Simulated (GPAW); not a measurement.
P (Cmce), P K edge of atom 1, with 2 P at 2.22 Å and 1 P at 2.24 Å (distorted pyramidal, site symmetry m). Method: GPAW, PBE, excited-electron core hole (neutral cell), 8-atom cell with 5.5 Å between holes, 5×5×5 k points, dipole transitions, Gaussian full width 0.9 eV up to 4 eV, rising linearly to 3.5 eV at 25 eV.

```
P
1.0
     1.65820   -5.24200    0.00000
     1.65820    5.24200    0.00000
     0.00000    0.00000    4.37930
P
4
Cartesian
  1.6582 1.0654 1.8363
  1.6582 4.1766 4.0260
  1.6582 -1.0654 2.5430
  1.6582 -4.1766 0.3533
```

Energy from the lowest empty level; a common scale on which the isotropic spectrum has a mean of 1 over the first 20 eV.

| E (eV) | curve 1 | curve 2 | curve 3 |
| --- | --- | --- | --- |
| -2.0 | 0.00 | 0.00 | 0.00 |
| -1.5 | 0.00 | 0.00 | 0.00 |
| -1.0 | 0.01 | 0.01 | 0.01 |
| -0.5 | 0.21 | 0.25 | 0.18 |
| 0.0 | 1.12 | 1.29 | 1.06 |
| 0.5 | 2.31 | 2.57 | 2.13 |
| 1.0 | 2.84 | 3.34 | 2.36 |
| 1.5 | 2.53 | 3.05 | 2.01 |
| 2.0 | 1.90 | 2.04 | 1.60 |
| 2.5 | 1.35 | 1.34 | 1.35 |
| 3.0 | 1.48 | 1.33 | 1.15 |
| 3.5 | 1.09 | 1.27 | 0.87 |
| 4.0 | 0.70 | 0.89 | 0.87 |
| 4.5 | 0.54 | 0.52 | 0.82 |
| 5.0 | 0.65 | 0.59 | 0.72 |
| 5.5 | 0.91 | 0.78 | 0.78 |
| 6.0 | 0.87 | 0.75 | 0.83 |
| 6.5 | 0.71 | 0.61 | 0.79 |
| 7.0 | 0.66 | 0.58 | 0.76 |
| 7.5 | 0.63 | 0.61 | 0.74 |
| 8.0 | 0.60 | 0.65 | 0.69 |
| 8.5 | 0.63 | 0.73 | 0.66 |
| 9.0 | 0.69 | 0.77 | 0.67 |
| 9.5 | 0.79 | 0.78 | 0.75 |
| 10.0 | 0.87 | 0.79 | 0.90 |
| 10.5 | 0.89 | 0.83 | 0.99 |
| 11.0 | 0.87 | 0.86 | 0.99 |
| 11.5 | 0.83 | 0.88 | 0.93 |
| 12.0 | 0.81 | 0.87 | 0.89 |
| 12.5 | 0.80 | 0.85 | 0.86 |
| 13.0 | 0.81 | 0.86 | 0.82 |
| 13.5 | 0.84 | 0.89 | 0.78 |
| 14.0 | 0.89 | 0.91 | 0.75 |
| 14.5 | 0.94 | 0.90 | 0.74 |
| 15.0 | 0.98 | 0.88 | 0.73 |
| 15.5 | 0.99 | 0.88 | 0.75 |
| 16.0 | 0.97 | 0.88 | 0.77 |
| 16.5 | 0.92 | 0.89 | 0.80 |
| 17.0 | 0.87 | 0.89 | 0.84 |
| 17.5 | 0.81 | 0.87 | 0.87 |
| 18.0 | 0.76 | 0.85 | 0.89 |
| 18.5 | 0.72 | 0.83 | 0.89 |
| 19.0 | 0.70 | 0.82 | 0.87 |
| 19.5 | 0.69 | 0.81 | 0.84 |
| 20.0 | 0.71 | 0.81 | 0.80 |
| 20.5 | 0.72 | 0.81 | 0.76 |
| 21.0 | 0.74 | 0.80 | 0.73 |
| 21.5 | 0.75 | 0.78 | 0.70 |
| 22.0 | 0.75 | 0.76 | 0.68 |
| 22.5 | 0.74 | 0.72 | 0.66 |
| 23.0 | 0.73 | 0.69 | 0.64 |
| 23.5 | 0.72 | 0.66 | 0.62 |
| 24.0 | 0.72 | 0.64 | 0.60 |
| 24.5 | 0.71 | 0.62 | 0.58 |
| 25.0 | 0.71 | 0.62 | 0.57 |
| 25.5 | 0.71 | 0.61 | 0.56 |
| 26.0 | 0.69 | 0.61 | 0.55 |
| 26.5 | 0.67 | 0.60 | 0.54 |
| 27.0 | 0.64 | 0.59 | 0.53 |
| 27.5 | 0.60 | 0.58 | 0.53 |
| 28.0 | 0.57 | 0.57 | 0.53 |
| 28.5 | 0.54 | 0.56 | 0.54 |
| 29.0 | 0.52 | 0.56 | 0.56 |

The curves are for the electric vector along different Cartesian axes of the cell as given, averaged over the symmetry-equivalent atoms. Which is which?

Curve 1: along z, main maxima 1.0 eV (2.84), 3.0 eV (1.48) and 15.4 eV (0.99). Curve 2: along x, main maxima 1.1 eV (3.38), 5.7 eV (0.80) and 14.1 eV (0.91). Curve 3: along y, main maxima 0.9 eV (2.38), 10.7 eV (1.00) and 18.3 eV (0.89). A K edge sees empty p states on the absorber. Each direction probes the empty orbitals that point along it. The unit cell's mesh shows no gap over 0.35 eV. That is right for a metallic compound; for a small-gap or correlated insulator it would be the fault of the functional or of the assumed magnetic order, and the hole would be screened too well. The holes are only 5.5 Å apart, so the shape is probably not converged with cell size; no larger cell was run here.

Wall times of the underlying runs (GPAW, PBE, P, cutoff 430 eV), all on 4 MPI ranks of Intel Xeon Platinum 8488C (Sapphire Rapids), shared host:

| run | atoms | k-mesh | spectrum's k-mesh | empty bands | core hole | wall time |
| --- | --- | --- | --- | --- | --- | --- |
| SCF | 4 | 8×8×6 | – | – | – | 15 s |
| core-level spectrum | 8 | 4×4×4 | 5×5×5 | 94 | XCH | 73 s |

[Banner, clock and machine lines of the logs are left out without a mark of their own.]

[Logs are printed without paths, hosts, clocks, repeated set-up lines and the standing remarks that a program may print on its own settings, such as how far it seeks lower states.]

[Hosts, paths, dates, database ids (printed as entryN), source tags and the programs' standing remarks are cut or masked in the printed files.]

[Lists of maxima count a maximum above −3 eV only where it reaches 4 % of the highest in the window and stands out from its surroundings by 2 % of it (1.5 % where it reaches 55 %); shoulders and weaker maxima are passed over, and of the rest the first, up to two pre-edge ones and the few strongest are named.]
